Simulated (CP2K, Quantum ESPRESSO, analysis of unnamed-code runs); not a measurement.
**SiO2 (P3_121):V_O (site 2), a ladder of methods on one cell (CP2K)**

We place the charge-transition levels of V_O (site 2) in SiO2 (P3_121) with atom-centred orbitals, then repeat the energies at other levels of method to see what holds. Model: a cell of 72 host atoms with 1 O taken out.

Method: CP2K Gaussian and plane waves DFT, PBEsol, SR-DZVP basis, GTH potentials; charged supercells in a uniform background, point-charge correction with alignment at far sites; energies and band edges count from a defect-free reference that was run again at each level, in CP2K 2026.2.

## 1. The structure

The cell holds 71 atoms: 24 Si and 47 O. Cell: a = 9.830 Å, b = 8.513 Å, c = 10.863 Å, α = 90.0°, β = 90.0°, γ = 90.0°. It derives from SiO2 (space group P3_121). Nearest the centre at fractional (0.385, 0.641, 0.613): Si24 at 1.63 Å, Si20 at 1.63 Å, O28 at 2.63 Å, O62 at 2.65 Å, O30 at 2.65 Å, O8 at 2.67 Å, O52 at 2.69 Å, O68 at 2.69 Å.

Screening for the image-charge correction: ε∞ = (2.46, 2.46, 2.49), ε0 = (4.57, 4.57, 4.79), from a response run on this crystal (DFPT, PBEsol, Quantum ESPRESSO) at that run's own cell.

The cell's shortest repeat is 8.5 Å.

The lattice is that of the generated start and is not relaxed at this level, so the cell is under some stress. The defect cells started from host positions that belonged to a slightly different cell and were relaxed from there (far atoms can keep part of that offset, which is not corrected); the defect-free reference was therefore run again, with its atoms relaxed in this cell from the symmetric sites after random displacements of about 0.02 Å, and all energies, band edges, site potentials and the largest displacements by state count from it. The distances above are those of the first positions.

## 2. Band edges

Levels are counted from the valence top, which comes from the defect-free supercell, zone centre alone; the energy of the host comes from the defect-free supercell at the defects' own k-points, so that the host's part of the sampling error cancels.

The reference run again (same program, basis, grids and k-point as the defect cells; input and log not shown here) gives a total energy of -23541.482 eV, 0.899 eV below the mismatched cell, a highest filled level at 1.476 eV and a lowest empty one at 8.099 eV on its own zero.

The gap at this level is 6.62 eV. The plane-wave run of the sampling test gives 5.89 eV with the same functional, on its own k-points and positions; whether basis, potentials, k-points or positions make the difference was not traced.

Test of the sampling: at the zone centre alone the host's energy lies under 1 meV an atom above its value on a dense mesh of the primitive cell, both taken in plane waves, close enough for the relaxations.

## 3. Relaxing each charge state

Each state starts from the atoms near the defect displaced at random, so that no symmetry of the ideal site is imposed. An odd electron count needs spin polarisation, and the total moment is held fixed to keep the state apart from its neighbours in spin. Basis functions without a nucleus stand at the vacant site, for electrons that may collect there. Charge +1 is shown in full.

Input file defect.inp:

```
&GLOBAL
  PROJECT defect
  RUN_TYPE GEO_OPT
  PRINT_LEVEL LOW
&END GLOBAL
&FORCE_EVAL
  METHOD QS
  &DFT
    BASIS_SET_FILE_NAME BASIS_MOLOPT
    POTENTIAL_FILE_NAME GTH_POTENTIALS
    UKS T
    MULTIPLICITY 2
    CHARGE 1
    &MGRID
      CUTOFF 500
      REL_CUTOFF 45
      NGRIDS 5
    &END MGRID
    &QS
      METHOD GPW
      EPS_DEFAULT 1.0E-10
      EXTRAPOLATION USE_PREV_P
    &END QS
    &SCF
      SCF_GUESS ATOMIC
      EPS_SCF 1.0E-5
      MAX_SCF 150
      ADDED_MOS 16 16
      CHOLESKY OFF
      EPS_EIGVAL 1.0E-7
      &DIAGONALIZATION ON
        ALGORITHM STANDARD
      &END DIAGONALIZATION
      &MIXING ON
        METHOD BROYDEN_MIXING
        ALPHA 0.2
        BETA 1.5
        NBUFFER 8
      &END MIXING
      &SMEAR ON
        METHOD FERMI_DIRAC
        ELECTRONIC_TEMPERATURE [K] 116.045
        FIXED_MAGNETIC_MOMENT 1
      &END SMEAR
    &END SCF
    &XC
      &XC_FUNCTIONAL
        &GGA_X_PBE_SOL
        &END GGA_X_PBE_SOL
        &GGA_C_PBE_SOL
        &END GGA_C_PBE_SOL
      &END XC_FUNCTIONAL
    &END XC
    &PRINT
      &KPOINTS ON
      &END KPOINTS
      &MULLIKEN ON
        &EACH
          QS_SCF 0
          GEO_OPT 0
          CELL_OPT 0
          MD 0
        &END EACH
        ADD_LAST NUMERIC
      &END MULLIKEN
      &MO ON
        ENERGIES T
        OCCUPATION_NUMBERS T
        &EACH
          QS_SCF 0
          GEO_OPT 0
          CELL_OPT 0
          MD 0
        &END EACH
        ADD_LAST NUMERIC
      &END MO
      &E_DENSITY_CUBE ON
        STRIDE 2 2 2
        &EACH
          QS_SCF 0
          GEO_OPT 0
          CELL_OPT 0
          MD 0
        &END EACH
        ADD_LAST NUMERIC
      &END E_DENSITY_CUBE
      &V_HARTREE_CUBE ON
        STRIDE 2 2 2
        &EACH
          QS_SCF 0
          GEO_OPT 0
          CELL_OPT 0
          MD 0
        &END EACH
        ADD_LAST NUMERIC
      &END V_HARTREE_CUBE
    &END PRINT
  &END DFT
  &SUBSYS
    &CELL
      A 9.8299324000 0.0000000000 0.0000000000
      B 0.0000000000 8.5129712000 0.0000000000
      C 0.0000000000 0.0000000000 10.8626022000
      PERIODIC XYZ
    &END CELL
    &COORD
      Si  1.3490129861 2.3044293028 0.0259415667
      Si  3.8117238431 6.4874235253 0.0388771762
      Si  1.3651628290 6.1743812679 3.5927096458
      Si  3.7876049861 1.9807833028 3.6304805667
      Si  2.2813249861 0.0355733028 1.8295735667
      Si  4.7282849861 4.2581953028 1.8286345667
      O   0.4131399861 1.7474973028 4.2041015667
      O   2.8807043875 5.9342857510 4.2240988531
      O   0.8083639861 3.7261913028 0.6076215667
      O   3.2172789861 7.9431663028 0.6019725667
      O   1.3270969861 7.2944023028 2.4098355667
      O   3.7793329861 3.0691723028 2.4094835667
      O   1.3339099861 1.2324703028 1.2586085667
      O   3.7840059861 5.4582083028 1.2594855667
      O   0.8113239861 4.7775493028 3.0464335667
      O   3.2250419861 0.5612353028 3.0557425667
      O   0.4552717508 6.7469735870 4.8403043816
      O   2.8990959802 2.5178097824 4.8476413564
      Si  1.3000813448 2.3087427673 5.3965919495
      Si  3.7840908095 6.5816955868 5.4357861146
      Si  1.3099099736 6.2185323806 9.0575348819
      Si  3.7710215207 1.9985211999 8.9858672359
      Si  2.2892977580 0.0556555775 7.2761829832
      Si  4.6822301133 4.2705535010 7.2152210631
      O   0.4134089861 1.7515703028 9.6057455667
      O   2.8199478025 6.0084799752 9.6075580435
      O   0.7625044882 3.6919833012 5.9566763345
      O   3.2127852160 7.9558773851 6.0514192837
      O   1.3248879998 7.2487044940 7.8253145845
      O   3.8188873890 3.0462387655 7.8290470422
      O   1.3323029861 1.2386633028 6.6611735667
      O   0.8524431901 4.7503216845 8.4510489256
      O   3.2313696241 0.5831749269 8.4992317987
      O   0.4089659861 6.7421393028 10.2522595667
      O   2.8559949861 2.5248273028 10.2522685667
      Si  6.2319269861 2.3076803028 0.0270615667
      Si  8.6614439861 6.5145433028 0.0311445667
      Si  6.2683730302 6.1819904325 3.6299628375
      Si  8.6663439861 1.9816093028 3.6256465667
      Si  7.1798829861 0.0351293028 1.8274695667
      Si  9.6103179861 4.2498833028 1.8287575667
      O   5.2973259861 1.7475383028 4.2058985667
      O   7.7269679861 5.9675403028 4.2089555667
      O   5.6677089861 3.7226863028 0.6034845667
      O   8.1212119861 7.9401023028 0.6057045667
      O   6.2265129861 7.2930893028 2.4065445667
      O   8.6419489861 3.0726023028 2.4073995667
      O   6.2370719861 1.2356653028 1.2591795667
      O   8.6386859861 5.4249963028 1.2510465667
      O   5.6737527110 4.8223410644 3.0249853843
      O   8.1248449861 0.5556323028 3.0536875667
      O   5.2784632596 6.7700375105 4.8979687148
      O   7.7410569861 2.5292023028 4.8546115667
      Si  6.2788415303 2.3191356894 5.4139868382
      Si  8.6584889861 6.5234203028 5.4293645667
      Si  6.2213189742 6.2235808262 9.0714042446
      Si  8.6654579861 1.9839343028 9.0269505667
      Si  7.1789829861 0.0356643028 7.2291405667
      Si  9.6306272982 4.2247070768 7.2272273925
      O   5.2996999861 1.7472493028 9.6055245667
      O   7.7368869861 5.9662833028 9.6020815667
      O   5.7046847806 3.7446804503 5.9742902780
      O   8.1191469861 7.9472923028 6.0042135667
      O   6.2241077925 7.3415740462 7.8186170710
      O   8.6345729861 3.0775133028 7.8107495667
      O   6.2356589861 1.2365693028 6.6606595667
      O   8.6397419861 5.4533993028 6.6639135667
      O   5.6339535584 4.7825380692 8.4227905539
      O   8.1251519861 0.5573923028 8.4542815667
      O   5.3070973297 6.7223462167 10.2953863598
      O   7.7412589861 2.5305013028 10.2569925667
      Og 3.7849299861 5.4603303028 6.6586985667
    &END COORD
    &KIND Og
      ELEMENT O
      BASIS_SET DZVP-MOLOPT-SR-GTH-q6
      GHOST T
    &END KIND
    &KIND Si
      BASIS_SET DZVP-MOLOPT-SR-GTH-q4
      POTENTIAL GTH-PBE-q4
    &END KIND
    &KIND O
      BASIS_SET DZVP-MOLOPT-SR-GTH-q6
      POTENTIAL GTH-PBE-q6
    &END KIND
    &PRINT
      &ATOMIC_COORDINATES ON
      &END ATOMIC_COORDINATES
      &CELL ON
      &END CELL
    &END PRINT
  &END SUBSYS
  &PRINT
    &FORCES ON
    &END FORCES
  &END PRINT
&END FORCE_EVAL
&MOTION
  &GEO_OPT
    OPTIMIZER BFGS
    MAX_ITER 80
    MAX_FORCE [eV*angstrom^-1] 0.04
    RMS_FORCE [eV*angstrom^-1] 0.04
    MAX_DR 5.0E-2
    RMS_DR 3.0E-2
  &END GEO_OPT
  &CONSTRAINT
    &FIXED_ATOMS
      LIST 72
    &END FIXED_ATOMS
  &END CONSTRAINT
  &PRINT
    &TRAJECTORY ON
    &END TRAJECTORY
    &CELL ON
    &END CELL
    &FORCES ON
    &END FORCES
    &RESTART OFF
    &END RESTART
    &RESTART_HISTORY OFF
    &END RESTART_HISTORY
  &END PRINT
&END MOTION
```

Launch:

```bash
OMP_NUM_THREADS=1 cp2k.psmp -i defect.inp -o defect.out
```

Numbers of over 12 decimals in the logs are rounded to 6 here.

The program printed:

```text
CP2K| version string:                                       CP2K version 2026.2
 CP2K| Input file name                                                defect.inp

[...]
GLOBAL| Basis set file name                                        BASIS_MOLOPT
 GLOBAL| Potential file name                                      GTH_POTENTIALS
[...]
GLOBAL| Project name                                                     defect
 GLOBAL| Run type                                                        GEO_OPT
[...]
GLOBAL| Total number of message passing processes                             1
 GLOBAL| Number of threads for this process                                    1
[...]
CELL| Volume [angstrom^3]:                                           909.003532
 CELL| Vector a [angstrom]:       9.830     0.000     0.000   |a| =     9.829932
 CELL| Vector b [angstrom]:       0.000     8.513     0.000   |b| =     8.512971
 CELL| Vector c [angstrom]:       0.000     0.000    10.863   |c| =    10.862602
 CELL| Angle (b,c), alpha [degree]:                                    90.000000
 CELL| Angle (a,c), beta  [degree]:                                    90.000000
 CELL| Angle (a,b), gamma [degree]:                                    90.000000
 CELL| Numerically orthorhombic:                                             YES
 CELL| Periodicity                                                           XYZ

[...]
TOTAL NUMBERS AND MAXIMUM NUMBERS

  Total number of            - Atomic kinds:                                   3
                             - Atoms:                                         72
                             - Shell sets:                                    72
                             - Shells:                                       360
                             - Primitive Cartesian functions:                336
                             - Cartesian basis functions:                   1008
                             - Spherical basis functions:                    936

  Maximum angular momentum of- Orbital basis functions:                        2
                             - Local part of the GTH pseudopotential:          2
                             - Non-local part of the GTH pseudopotential:      2

 MODULE QUICKSTEP: ATOMIC COORDINATES IN ANGSTROM

   Atom Kind Element         X             Y             Z       Z(eff)     Mass
[... as in the input ...]

 SCF PARAMETERS         Density guess:                                    ATOMIC
                        --------------------------------------------------------
                        max_scf:                                             150
                        max_scf_history:                                       0
                        max_diis:                                              4
                        --------------------------------------------------------
                        eps_scf:                                        1.00E-05
                        eps_scf_history:                                0.00E+00
                        eps_diis:                                       1.00E-01
                        eps_eigval:                                     1.00E-07
                        --------------------------------------------------------
                        level_shift [a.u.]:                             0.000000
                        added MOs                                        16   16
                        --------------------------------------------------------
                        Mixing method:                            BROYDEN_MIXING
                                                charge density mixing in g-space
                        --------------------------------------------------------
                        Smear method:                                FERMI_DIRAC
                        Electronic temperature [K]:                        116.0
                        Electronic temperature [a.u.]:                  3.67E-04
                        Accuracy threshold:                             1.00E-10
                        Fixed magnetic moment set to:                        1.0
                        --------------------------------------------------------
                        No outer SCF

 BFGS| Use rational function optimization for step estimation:                NO
 BFGS| Use model Hessian for initial guess:                                  YES
 BFGS| Restart Hessian:                                                       NO
 BFGS| Trust radius:                                                       0.472

[...]
***                     STARTING GEOMETRY OPTIMIZATION                      ***
 ***                                   BFGS                                  ***
[...]
Extrapolation method: initial_guess

 Spin 1

 Number of electrons:                                                        189
 Number of occupied orbitals:                                                189
 Number of molecular orbitals:                                               205

 Spin 2

 Number of electrons:                                                        188
 Number of occupied orbitals:                                                188
[...]
***                    GEOMETRY OPTIMIZATION COMPLETED                      ***
[...]
write_final_structure: Optimization converged, writing XYZ file gladly:
  defect-FINAL-1_17.xyz

 write_final_structure: Optimization converged, writing CIF file gladly:
  defect-FINAL-1_17.cif

 write_final_structure: Done!

                    Reevaluating energy at the minimum

 Extrapolation method: previous_p

 Spin 1

 Number of electrons:                                                        189
 Number of occupied orbitals:                                                189
 Number of molecular orbitals:                                               205

 Spin 2

 Number of electrons:                                                        188
 Number of occupied orbitals:                                                188
 Number of molecular orbitals:                                               204

 Number of orbital functions:                                                936
 Number of independent orbital functions:                                    936

 SCF WAVEFUNCTION OPTIMIZATION

  Step     Update method    Convergence         Total energy    Change
  ------------------------------------------------------------------------------
     1 Broy./Diag. 0.20E+00     0.00001962      -849.1172994640 -8.49E+02
     2 Broy./Diag. 0.20E+00     0.00000395      -849.1175681389 -2.69E-04

  *** SCF run converged in     2 steps ***

  Electronic density on regular grids:       -376.9999999983        0.0000000017
  Core density on regular grids:              377.9999999761       -0.0000000239
  Total charge density on r-space grids:        0.9999999777
  Total charge density g-space grids:           0.9999999777

  Overlap energy of the core charge distribution:               6.64827e-07
  Self energy of the core charge distribution:              -2197.923551
  Core Hamiltonian energy:                                    617.338691
  Hartree energy:                                             926.330240
  Exchange-correlation energy:                               -194.862949
  Electronic entropic energy:                                  -0.000000
  Fermi energy:                                                 0.167798

  Total energy:                                              -849.117568
  Total energy (extrapolated to T->0):                       -849.117568

 MO| ALPHA EIGENVALUES AND OCCUPATION NUMBERS
 MO|
 MO|  Index      Eigenvalue [a.u.]        Eigenvalue [eV]             Occupation
 [... lower levels ...]
 MO|    180               0.041993               1.142690               1.000000
 MO|    181               0.042991               1.169838               1.000000
 MO|    182               0.043654               1.187880               1.000000
 MO|    183               0.043877               1.193966               1.000000
 MO|    184               0.046951               1.277588               1.000000
 MO|    185               0.049648               1.350996               1.000000
 MO|    186               0.051898               1.412212               1.000000
 MO|    187               0.052338               1.424187               1.000000
 MO|    188               0.053557               1.457353               1.000000
 MO|    189               0.077842               2.118197               1.000000
[...]
MO| Sum:                                                             189.000000
 MO| E(Fermi):            0.219929 a.u.          5.984569 eV
 MO| Band gap:            0.153804 a.u.          4.185220 eV

 MO| BETA EIGENVALUES AND OCCUPATION NUMBERS
 MO|
 MO|  Index      Eigenvalue [a.u.]        Eigenvalue [eV]             Occupation
 [... lower levels ...]
[...]
MO|    200               0.364206               9.910537               0.000000
 MO|    201               0.369138              10.044758               0.000000
 MO|    202               0.373299              10.157977               0.000000
 MO|    203               0.377730              10.278561               0.000000
 MO|    204               0.380745              10.360601               0.000000
 MO| Sum:                                                             188.000000
 MO| E(Fermi):            0.115667 a.u.          3.147454 eV
 MO| Band gap:            0.073745 a.u.          2.006716 eV

  Integrated spin density:                                          1.0000000000
  Integrated absolute spin density:                                 1.0392963739

 The sum of alpha and beta density is written in Cube    file format to the file:

 defect-ELECTRON_DENSITY-1_17.cube

 The spin density is written in Cube    file format to the file:

 defect-SPIN_DENSITY-1_17.cube

 !-----------------------------------------------------------------------------!
                     Mulliken Population Analysis

 #  Atom  Element  Kind  Atomic population (alpha,beta) Net charge  Spin moment
       1     Si       1         1.548287     1.548114     0.903599     0.000173
       2     Si       1         1.549893     1.549485     0.900621     0.000408
       3     Si       1         1.553718     1.547140     0.899142     0.006577
       4     Si       1         1.554881     1.554499     0.890620     0.000381
       5     Si       1         1.550774     1.550478     0.898748     0.000295
       6     Si       1         1.553135     1.553085     0.893780     0.000050
       7     O        2         3.218532     3.218247    -0.436779     0.000286
       8     O        2         3.222721     3.200600    -0.423321     0.022122
       9     O        2         3.217637     3.217593    -0.435230     0.000044
      10     O        2         3.216920     3.216850    -0.433770     0.000069
[...]
68     O        2         3.222109     3.172338    -0.394447     0.049771
      69     O        2         3.217690     3.217670    -0.435359     0.000020
      70     O        2         3.214036     3.213742    -0.427778     0.000294
      71     O        2         3.216931     3.216889    -0.433820     0.000042
      72     O        3         0.153953     0.008232    -0.162186     0.145721
 # Total charge and spin      189.000000   188.000000     1.000000     1.000000

 !-----------------------------------------------------------------------------!

 ENERGY| Total FORCE_EVAL ( QS ) energy [hartree]           -849.117568
```

Wall time 47 min (1 thread of Arm Neoverse V2, shared host); peak memory 2.8 GiB.

The trajectory file begins after the first move, so step 0 below is not the start; the moves count from the displaced start. The last entry is the final structure solved once more.

(Continued in part 2 of 2.)

[Logs are printed without paths, hosts, clocks, repeated set-up lines and the standing remarks that a program may print on its own settings, such as how far it seeks lower states.]

[Hosts, paths, dates, database ids (printed as entryN), source tags and the programs' standing remarks are cut or masked in the printed files.]

[For some hosts the program warned that the k-mesh of the response run may be too coarse for force constants and the static dielectric constant; such warnings are not shown here.]

[Charge tables in the logs are Mulliken or Hirshfeld populations, whose sizes and signs can differ; where basis functions stand at a vacancy, SIESTA counts their charge against the missing atom's valence.]

[In relaxation paths of CP2K, step 0 can be the structure after the first move, since the trajectory file begins there, and the last row can be the final structure solved once more.]

[This study's Quantum ESPRESSO runs used version 7.5.]
